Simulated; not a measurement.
# ZnCdSe2: band edges against volume, part 2 of 5

How does the volume move the gap of ZnCdSe2? The cell was relaxed beforehand at this level; its volume lies 6.0 % under that of the starting entry.

DFT PBEsol, scalar-relativistic, plane waves, PAW.

So far, gap on the ground-state mesh (eV): step 2 (tighter thresholds) 0.656.

### Step 3. Another volume, V/V0 1.06

The geometry is relaxed under the constraints or the target pressure that the input names.

The next volume of the series.

The cell differs from the one that the last finished run ended in (a 4.124 → 4.204 Å, b 4.124 → 4.204 Å, c 6.831 → 6.965 Å).

Input file input.yaml:

```yaml
crystal:
  lattice:
    - [4.2044434059, -2.873e-07, 0.0]
    - [-2.1022214541, 3.6411549419, 0.0]
    - [0.0, 0.0, 6.9651360546]
  atoms:
    - { symbol: Zn, position: [0.0, 0.0, 0.0011641984] }
    - { symbol: Cd, position: [0.6666666667, 0.3333333333, 0.4933256997] }
    - { symbol: Se, position: [0.6666666667, 0.3333333333, 0.1093128374] }
    - { symbol: Se, position: [0.0, 0.0, 0.6441972644] }
kpoints:
  mp_grid: { grid: [12, 12, 6] }
hamiltonian:
  xc: pbesol
scf:
  occupations: { method: gaussian, width: 0.02 }
output:
  forces: true
  stress: true
  eigenvalues: true
  write_density: true
  write_potential: true
  elf: true
  volumetric_format: npy
relax:
  adjacent_minimum: "off"
  f_tol: 0.001
  max_steps: 60
  cell: { stress_tol: 0.02, fix: [volume] }
```

Command:

```console
$ dft run input.yaml --threads 4 --pin off --max-ram 8192MiB --backend cpu --events-out ev --progress --plain --runs-dir out
```

Numbers of over 12 decimals in the logs are rounded to 6 here.

The program printed:

```text
[...]
Crystal: 4 atoms, lattice volume = 106.629 Å³
Basis set: ecut = 420 eV, 2057 PW (Γ), exchange–correlation on 60×60×96 points (8 copies of the dense FFT grid, shifted against one another)
Bands: 39, of which v1, the nominal top of the filled ones, is band 32 counted from 1 (31 counted from 0)
Symmetry: 6 space group operations
[...]
k-points: 100 of 864 (time reversal used)
[...]
SCF iter   1: F=—  HF=-22315.703086 eV  |F-HF|=—  |Δ(HF+E_count)|=         —  Δρ=3.88e-3  dr2=1.95e-2  ethr=1.77e-3  ⟨swp⟩=6.3  Hψ=14999  notcnv=0  defer=1
[...]
SCF iter   8: F=-22315.697704 eV  HF=-22315.697704 eV  |F-HF|=8.18e-8  |Δ(HF+E_count)|=   4.88e-7  Δρ=5.13e-6  dr2=3.60e-8  ethr=1.56e-10  ⟨swp⟩=12.1  Hψ=28955  notcnv=0
SCF 1 converged in 8 iterations: F = -22315.697704 eV  dr2 = 3.60e-8
[...]
relax step   1: F+E_penalty+E_count = -22315.69770429 eV  Δ(F+E_penalty+E_count) = +0.000e0 eV  max|allowed force component| = 8.238e-2 eV/Å  Δτ_max = 0.0000 Å  P = -2.940 GPa  Ω = 106.629 Å³  fix = [volume]  reactions: volume -2.940 GPa  (8 SCF iters, dr2 threshold 1.00e-7 eV, accepted)
Basis set: ecut = 420 eV, 2069 PW (Γ), exchange–correlation on 60×60×96 points (8 copies of the dense FFT grid, shifted against one another)
[...]
SCF iter   6: F=-22315.699079 eV  HF=-22315.699079 eV  |F-HF|=1.00e-8  |Δ(HF+E_count)|=   2.93e-7  Δρ=1.51e-5  dr2=3.20e-7  ethr=6.25e-10  ⟨swp⟩=9.8  Hψ=32176  notcnv=0
SCF 2 converged in 6 iterations: F = -22315.699079 eV  dr2 = 3.20e-7
relax step   2: F+E_penalty+E_count = -22315.69907866 eV  Δ(F+E_penalty+E_count) = -1.374e-3 eV  max|allowed force component| = 3.654e-2 eV/Å  Δτ_max = 0.0188 Å  P = -2.854 GPa  Ω = 106.629 Å³  energy of the carried Pulay correction = +7.547e-18 eV  fix = [volume]  reactions: volume -2.854 GPa  (6 SCF iters, dr2 threshold 4.00e-7 eV, accepted)
[...]
SCF iter   6: F=-22315.699214 eV  HF=-22315.699214 eV  |F-HF|=3.89e-9  |Δ(HF+E_count)|=   1.85e-8  Δρ=2.55e-6  dr2=1.24e-8  ethr=1.30e-10  ⟨swp⟩=7.0  Hψ=22085  notcnv=0
SCF 3 converged in 6 iterations: F = -22315.699214 eV  dr2 = 1.24e-8
relax step   3: F+E_penalty+E_count = -22315.69921385 eV  Δ(F+E_penalty+E_count) = -1.352e-4 eV  max|allowed force component| = 7.842e-3 eV/Å  Δτ_max = 0.0032 Å  P = -2.868 GPa  Ω = 106.629 Å³  energy of the carried Pulay correction = +7.547e-18 eV  fix = [volume]  reactions: volume -2.868 GPa  (6 SCF iters, dr2 threshold 8.35e-8 eV, accepted)
[...]
relax step   4: F+E_penalty+E_count = -22315.69922023 eV  Δ(F+E_penalty+E_count) = -6.385e-6 eV  max|allowed force component| = 4.432e-3 eV/Å  Δτ_max = 0.0004 Å  P = -2.868 GPa  Ω = 106.629 Å³  fix = [volume]  reactions: volume -2.868 GPa  (4 SCF iters, dr2 threshold 3.84e-9 eV, accepted)
[...]
relax step   5: F+E_penalty+E_count = -22315.69922132 eV  Δ(F+E_penalty+E_count) = -1.085e-6 eV  max|allowed force component| = 2.706e-3 eV/Å  Δτ_max = 0.0010 Å  P = -2.867 GPa  Ω = 106.629 Å³  energy of the carried Pulay correction = +1.509e-17 eV  fix = [volume]  reactions: volume -2.867 GPa  (6 SCF iters, dr2 threshold 1.23e-9 eV, accepted)
[...]
relax step   6: F+E_penalty+E_count = -22315.69922227 eV  Δ(F+E_penalty+E_count) = -9.474e-7 eV  max|allowed force component| = 4.112e-4 eV/Å  Δτ_max = 0.0005 Å  P = -2.867 GPa  Ω = 106.629 Å³  energy of the carried Pulay correction = +7.547e-18 eV  fix = [volume]  reactions: volume -2.867 GPa  (6 SCF iters, dr2 threshold 4.58e-10 eV, accepted)
[...]
SCF iter   8: F=-22315.699226 eV  HF=-22315.699226 eV  |F-HF|=7.28e-12  |Δ(HF+E_count)|=  8.73e-11  Δρ=4.01e-8  dr2=2.60e-12  ethr=1.00e-12  ⟨swp⟩=4.0  Hψ=16677  notcnv=0
SCF 7 converged in 8 iterations: F = -22315.699226 eV  dr2 = 2.60e-12
relax step   7: F+E_penalty+E_count = -22315.69922621 eV  Δ(F+E_penalty+E_count) = -3.946e-6 eV  max|allowed force component| = 3.885e-4 eV/Å  Δτ_max = 0.0000 Å  P = -2.868 GPa  Ω = 106.629 Å³  fix = [volume]  reactions: volume -2.868 GPa  stress off target by 1.09e-3 GPa on what of the cell is left free  SCF on the basis re-selected at this cell (its energy is not comparable with the rows above)  (8 SCF iters)
basis re-selected at this cell: Δ(F+E_penalty+E_count) = -3.946e-6 eV, ΔP = -0.000 GPa vs the last step (what re-selecting the basis moved, of the pressure what is left beyond the Pulay correction that the steps carried, after the strain that the cell walked since its last selection, with what the two solves' SCF thresholds leave and, on support functions, any second-order correction that the steps lacked; it is no m [...]
SCF converged after 8 iterations
Free energy (F): -22315.699226 eV
[...]
Internal energy: -22315.699226 eV  (E = F + TS)
E sigma→0 (E₀):  -22315.699226 eV
Fermi energy:    6.740510 eV
[...]
--- Forces (eV/Å), atoms counted from 1 ---
  atom   1  Zn    -0.00000000     0.00000000    -0.00038855
  atom   2  Cd     0.00000000     0.00000000     0.00008548
  atom   3  Se     0.00000000     0.00000000     0.00008656
  atom   4  Se    -0.00000000    -0.00000000     0.00021635
  max |Σ_I F_I| component: 1.72e-7 eV/Å
--- Stress (GPa, compression-positive) ---
       -2.868099       0.000000       0.000000
        0.000000      -2.868099      -0.000000
        0.000000      -0.000000      -2.866467
  P = ⅓ Tr σ = -2.8676 GPa (-28.676 kbar)
--- Band table (eV; the first three rows and the last of 100) ---
  k-point 0: bands = [... 28 lower, 5.5790, 6.2682, 6.4743, 6.4743, 7.0062, 8.6161, 12.0783, 12.0783, ... 3 higher]
  k-point 1: bands = [... 28 lower, 5.6190, 5.6190, 6.4241, 6.4241, 7.6534, 8.6941, 12.0468, 12.1153, ... 3 higher]
  k-point 2: bands = [... 28 lower, 5.7182, 5.7182, 6.3047, 6.3047, 8.2525, 8.9564, 11.6944, 12.2183, ... 3 higher]
  k-point 99: bands = [... 28 lower, 3.6969, 4.1033, 5.1691, 5.3376, 9.8880, 10.0738, 11.8826, 12.3732, ... 3 higher]
--- Relaxed structure (6 steps of the walk, 6 accepted, 1 SCFs on fresh bases) ---
[...]
cell:  # Å, volume = 106.6295 Å³
    - [4.211891, -2.878325921991454e-7, 0]
    - [-2.105945, 3.647605, 0]
    - [0, 0, 6.940525]
  atoms:
    - { symbol: Zn, position: [-2.775557561562892e-17, 0, 5.5210385534107584e-5] }
    - { symbol: Cd, position: [0.666667, 0.333333, 0.495613] }
    - { symbol: Se, position: [0.666667, 0.333333, 0.109785] }
    - { symbol: Se, position: [-2.775557561562892e-17, 0, 0.642547] }
```

Wall time 58 s (4 threads of Arm Neoverse V2, shared host); peak memory 0.73 GiB; 3.8 min of CPU time.

The steps of the relaxation:

```
step  energy less that of the first step (eV)  largest force component (eV/Å)  pressure (GPa)  volume (Å³)
   1                                   0.0000                          0.0824           -2.94       106.63
   2                                  -0.0014                          0.0365           -2.85       106.63
   3                                  -0.0015                          0.0078           -2.87       106.63
   4                                  -0.0015                          0.0044           -2.87       106.63
   5                                  -0.0015                          0.0027           -2.87       106.63
   6                                  -0.0015                          0.0004           -2.87       106.63
  7*                                  -0.0015                          0.0004           -2.87       106.63
```

Relaxation steps marked * repeat the geometry before them on a plane-wave basis chosen anew for their cell, so energy and pressure can jump there.

The run keeps the 6 symmetry operations that it works with, so distortions that break them were not tested.

```
conventional cell, symmetrised  before  after  change
                         a (Å)   4.204  4.212  +0.2 %
                         b (Å)   4.204  4.212  +0.2 %
                         c (Å)   6.965  6.941  -0.4 %
              volume (Å³/atom)   26.66  26.66  +0.0 %
```

The atoms that moved most (Å, as changes of fractional coordinates times the final cell):

```
atom     dx     dy      dz  length
 Cd2  0.000  0.000   0.016   0.016
 Se4  0.000  0.000  -0.011   0.011
 Zn1  0.000  0.000  -0.008   0.008
```

The relaxed structure:

```cif
data_structure
_symmetry_space_group_name_H-M 'P 1'
_symmetry_Int_Tables_number 1
_cell_length_a 4.2119
_cell_length_b 4.2119
_cell_length_c 6.9405
_cell_angle_alpha 90.000
_cell_angle_beta 90.000
_cell_angle_gamma 120.000
_cell_volume 106.63
loop_
_atom_site_label
_atom_site_type_symbol
_atom_site_fract_x
_atom_site_fract_y
_atom_site_fract_z
_atom_site_occupancy
Zn1 Zn 0.00000 0.00000 0.00006 1
Cd2 Cd 0.66667 0.33333 0.49561 1
Se3 Se 0.66667 0.33333 0.10979 1
Se4 Se 0.00000 0.00000 0.64255 1
```

This step gave:

- free energy: -22315.6992 eV
- pressure: -2.868 GPa
- energy per atom: -5578.9248 eV
- volume per atom: 26.66 Å³
- gap on the ground-state mesh: 0.5320 eV
- direct gap on the ground-state mesh: 0.5320 eV

Valence density in the ac plane at fractional y = 0.000, with atoms of Zn and Se within 0.2 Å of it. It is the smooth field of the valence electrons, not physical close to the nuclei.

Ten steps, logarithmic in the rise over the least value, from '0' (0 e/Å³) to '9' (36 e/Å³), each cell a mean:
```
86310000000147
54200000000124
21100000000011
11100000000011
21100000000112
33210000000123
75310000001246
98421000001258
97421000001258
65211000001235
32110000001122
11100000000011
00000000000000
00000000000000
00000000000000
00000000000000
00000000000000
00000000000000
00000000000000
11000001000001
32110011100123
76210000001146
97310000001258
```
Columns run along a (4.2 Å), rows up along c (6.9 Å). Atoms in or near the plane, at fractional coordinates: Zn at (0.00, 0.00), Se at (0.00, 0.64).

ELF in the ac plane at fractional y = 0.000, with atoms of Zn and Se within 0.2 Å of it. It is the smooth field of the valence electrons, not physical close to the nuclei.

Ten even steps from '_' (0.00) to '@' (0.80), each cell a mean:
```
____..::::--======--::::..__
__..::::::::::::::::::::..__
::::::::..________....::::::
++++==--::________..::==++++
@@@@%%**==..______::++##@@@@
@@@@@@%%**::____..==##@@@@@@
++##@@@@##--..__::++%%@@@@##
::++@@@@%%==....::**@@@@##--
::++@@@@%%--::..::++%%@@%%==
**%%@@@@**--....::==##@@@@##
@@@@@@%%==::::::::::**%%@@@@
%%%%##++--::::::::::--**%%%%
****++--::..::::::..::--++**
::::::......::::........::::
__________..........________
________....::::::..________
______....----==--::..______
......::--++****++==--......
....::--==**######**==::....
::::::--++##%%%%%%##==::::::
....::::++##%%%%%%##==::::..
____..::==##%%%%##**--::..__
____..::--++####**==::::____
```
Columns run along a (4.2 Å), rows up along c (6.9 Å). Atoms in or near the plane, at fractional coordinates: Zn at (0.00, 0.00), Se at (0.00, 0.64).

Electrostatic potential energy in the ac plane at fractional y = 0.000, with atoms of Zn and Se within 0.2 Å of it. With pseudopotentials it is smooth inside the atoms' cores, unlike the true potential.

Ten even steps from '_' (-27 eV) to '@' (11 eV), each cell a mean:
```
____::**@@@@@@@@@@@@%%++..__
__..==%%@@@@@@@@@@@@@@##--__
==**%%@@@@@@@@@@@@@@@@%%##++
##%%%%@@@@@@@@@@@@@@@@@@%%%%
**##%%@@@@@@@@@@@@@@@@@@%%**
--==**%%@@@@@@@@@@@@@@##++==
**==--##@@@@@@@@@@@@%%++--++
##**--**%%@@@@@@@@@@%%====**
##**--**%%@@@@@@@@@@%%====**
++====##%%@@@@%%@@@@%%**--==
--==**%%@@%%%%%%%%@@@@%%++==
##%%%%@@@@%%%%%%%%@@@@@@%%##
@@@@@@@@@@@@%%%%%%@@@@@@@@@@
@@@@@@@@@@@@@@@@@@@@@@@@@@@@
@@@@@@@@@@@@@@@@@@@@@@@@@@@@
@@@@@@@@@@@@@@@@@@@@@@@@@@@@
@@@@@@@@@@@@@@@@@@@@@@@@@@@@
@@@@@@@@@@@@@@@@@@@@@@@@@@@@
%%@@@@@@@@@@@@@@@@@@@@@@@@@@
**##%%@@@@@@%%%%@@@@@@%%%%**
..--**%%@@@@%%%%@@@@@@%%==::
____::##%%@@@@@@@@@@%%++..__
____..**%%@@@@@@@@@@%%==____
```
Columns run along a (4.2 Å; values clipped at the 3rd and 97th percentile), rows up along c (6.9 Å). Atoms in or near the plane, at fractional coordinates: Zn at (0.00, 0.00), Se at (0.00, 0.64).

The relaxation ends with a largest force component of 3.9e-4 eV/Å.

### Step 4. Bands over the whole zone, V/V0 1.06

A mesh of 12×12×6 points at fixed density shows where the extrema lie and feeds the interpolation.

Input file input.yaml:

```yaml
crystal:
  lattice:
    - [4.2118913436, -2.878e-07, 0.0]
    - [-2.1059454225, 3.6476050455, 0.0]
    - [0.0, 0.0, 6.9405247677]
  atoms:
    - { symbol: Zn, position: [0.0, 0.0, 5.52104e-05] }
    - { symbol: Cd, position: [0.6666666667, 0.3333333333, 0.4956128655] }
    - { symbol: Se, position: [0.6666666667, 0.3333333333, 0.1097854231] }
    - { symbol: Se, position: [0.0, 0.0, 0.642546501] }
kpoints:
  mp_grid: { grid: [12, 12, 6] }
  band_path:
    path:
      - [[0.0, 0.0, 0.0], [0.5, 0.0, 0.0], [0.33333333, 0.33333333, 0.0], [0.0, 0.0, 0.0], [0.0, 0.0, 0.5], [0.5, 0.0, 0.5], [0.33333333, 0.33333333, 0.5], [0.0, 0.0, 0.5]]
      - [[0.5, 0.0, 0.5], [0.5, 0.0, 0.0]]
      - [[0.33333333, 0.33333333, 0.5], [0.33333333, 0.33333333, 0.0]]
    npoints: 8
hamiltonian:
  xc: pbesol
scf:
  occupations: { method: gaussian, width: 0.01 }
  n_extra_bands: 10
output:
  eigenvalues: true
  boltztrap: { nscf_kmesh: [12, 12, 6] }
checkpoint:
  read: start.run
  write: ck
  compress: false
  write_wavefunctions: false
  write_every: 100000
```

The program printed:

```text
Warning: checkpoint.read: basis.xc_grid differs: saved 2, current 1 (points along each axis for each point of the dense box; where the key is left out runs that use forces, runs that use the stress, dielectric runs by a finite field, finite-displacement phonons, runs of phonons.displacement_patterns under a GGA or a meta-GGA, phonons by method: dfpt, dielectric runs by the response, runs on support functions, runs on [...]
[...]
Crystal: 4 atoms, lattice volume = 106.629 Å³
Basis set: ecut = 420 eV, 2069 PW (Γ)
Bands: 42, of which v1, the nominal top of the filled ones, is band 32 counted from 1 (31 counted from 0)
Symmetry: 6 space group operations
[...]
k-points: 100 of 864 (time reversal used)
[...]
SCF iter   2: F=-22315.699263 eV  HF=-22315.699263 eV  |F-HF|=4.37e-11  |Δ(HF+E_count)|=   1.52e-8  Δρ=3.67e-7  dr2=6.18e-11  ethr=1.00e-12  ⟨swp⟩=5.3  Hψ=13818  notcnv=0
SCF 1 converged in 2 iterations: F = -22315.699263 eV  dr2 = 6.18e-11
[...]
NSCF: frozen V_eff on 75 k-points
[...]
SCF converged after 2 iterations
Free energy (F): -22315.699263 eV
[...]
Internal energy: -22315.699263 eV  (E = F + TS)
E sigma→0 (E₀):  -22315.699263 eV
Fermi energy:    6.740320 eV
[...]
--- Band table (eV; the first three rows and the last of 100) ---
  k-point 0: bands = [... 28 lower, 5.5790, 6.2682, 6.4743, 6.4743, 7.0063, 8.6161, 12.0783, 12.0783, ... 6 higher]
  k-point 1: bands = [... 28 lower, 5.6190, 5.6190, 6.4241, 6.4241, 7.6534, 8.6941, 12.0468, 12.1153, ... 6 higher]
  k-point 2: bands = [... 28 lower, 5.7182, 5.7182, 6.3047, 6.3047, 8.2525, 8.9564, 11.6944, 12.2183, ... 6 higher]
  k-point 99: bands = [... 28 lower, 3.6969, 4.1033, 5.1691, 5.3376, 9.8880, 10.0739, 11.8826, 12.3732, ... 6 higher]
```

It took 16 s on 4 threads; peak memory 0.68 GiB.

This step gave:

| Property | Result |
| --- | --- |
| free energy | -22315.6993 eV |

Electronic bands along the path, in eV, zero at the Fermi level of the run; v1 is the highest filled band, c1 the lowest empty one:

```
    point     v4     v3     v2     v1    c1    c2    c3    c4
        Γ  -1.16  -0.47  -0.27  -0.27  0.27  1.88  5.34  5.34
  halfway  -2.47  -1.75  -0.89  -0.64  2.22  3.07  4.76  5.55
        M  -3.10  -2.23  -1.77  -1.01  2.61  3.02  4.32  5.90
  halfway  -3.12  -2.61  -1.89  -1.56  3.54  3.79  4.05  5.88
        K  -3.50  -2.33  -2.27  -2.02  3.65  4.41  4.50  6.47
  halfway  -2.79  -2.08  -1.04  -0.95  2.68  3.72  4.62  5.01
        Γ  -1.16  -0.47  -0.27  -0.27  0.27  1.88  5.34  5.34
  halfway  -1.08  -1.08  -0.37  -0.37  1.27  2.06  5.11  5.42
        A  -0.95  -0.95  -0.51  -0.51  1.68  2.42  4.87  5.56
  halfway  -1.94  -1.61  -1.47  -1.01  2.73  3.18  4.35  4.99
        L  -1.90  -1.85  -1.66  -1.44  2.28  2.56  4.04  4.73
  halfway  -2.58  -2.17  -1.65  -1.45  2.86  3.02  4.58  5.18
        H  -3.04  -2.64  -1.57  -1.40  3.15  3.33  5.14  5.63
  halfway  -1.96  -1.78  -1.59  -1.38  3.12  3.43  4.47  4.96
        A  -0.95  -0.95  -0.51  -0.51  1.68  2.42  4.87  5.56
jump to L  -1.90  -1.85  -1.66  -1.44  2.28  2.56  4.04  4.73
  halfway  -2.61  -2.10  -1.54  -1.19  2.27  2.88  4.52  5.07
        M  -3.10  -2.23  -1.77  -1.01  2.61  3.02  4.32  5.90
jump to H  -3.04  -2.64  -1.57  -1.40  3.15  3.33  5.14  5.63
  halfway  -3.34  -2.27  -1.93  -1.86  3.78  3.93  4.16  5.78
        K  -3.50  -2.33  -2.27  -2.02  3.65  4.41  4.50  6.47
```

The electronic bands as a text plot (rows in eV, shown from -4.9 to 4.7 only):

```
    4.5 |     ++++  ++++++++        ++++    +     +++++   +++ + +
    4.1 |         +++ ++++              ++++             +     +
    3.7 |         ++++++  +                       +           + +
    3.3 |   +    ++     ++ +         ++      +++++ +++       +
    2.9 |  + +++++        + +       +++++   ++   ++   +  ++++
    2.5 | +  ++++                 +++  +++++          +++ +++
    2.1 |+  +              + +++++ +                   + +
    1.7 |  +                +    ++                     +
    1.3 | +
    0.9 |+                   +  +
    0.5 |                     ++
    0.1 |
   -0.3 |***                *******                     *
   -0.7 |* ****            *** *   ***                **
   -1.1 |**  * ***      *** *************            **** ***
   -1.5 |***  **  **   *** ***      *******************  *** **
   -1.9 | ***** *******   * *    *   ********     ****   ** * ***
   -2.3 |  **  ****  *     *                *** ***      * ** ***
   -2.7 |    *     ** ******      *          *****        ** *
   -3.1 |   * ******   ****        ***         *     ****   ***
   -3.5 |    **     *** **        * ***            ****        **
   -3.9 |      *********         *    ***         ***       *  **
   -4.3 |            *                 * **********      *** **
   -4.7 |************ ***********       **********       ********
         Γ      M    K        Γ   A       L    H       A|L M|H  K
```

On this path the gap is direct, 0.53 eV, with the valence top at Γ and the conduction bottom at Γ.

(Continued in part 3 of 5.)

[Launcher and loader lines and one remark on files are left out of these logs.]

[Logs are printed without paths, hosts, clocks, repeated set-up lines and the standing remarks that a program may print on its own settings, such as how far it seeks lower states.]

[Hosts, paths, dates, database ids (printed as entryN), source tags and the programs' standing remarks are cut or masked in the printed files.]
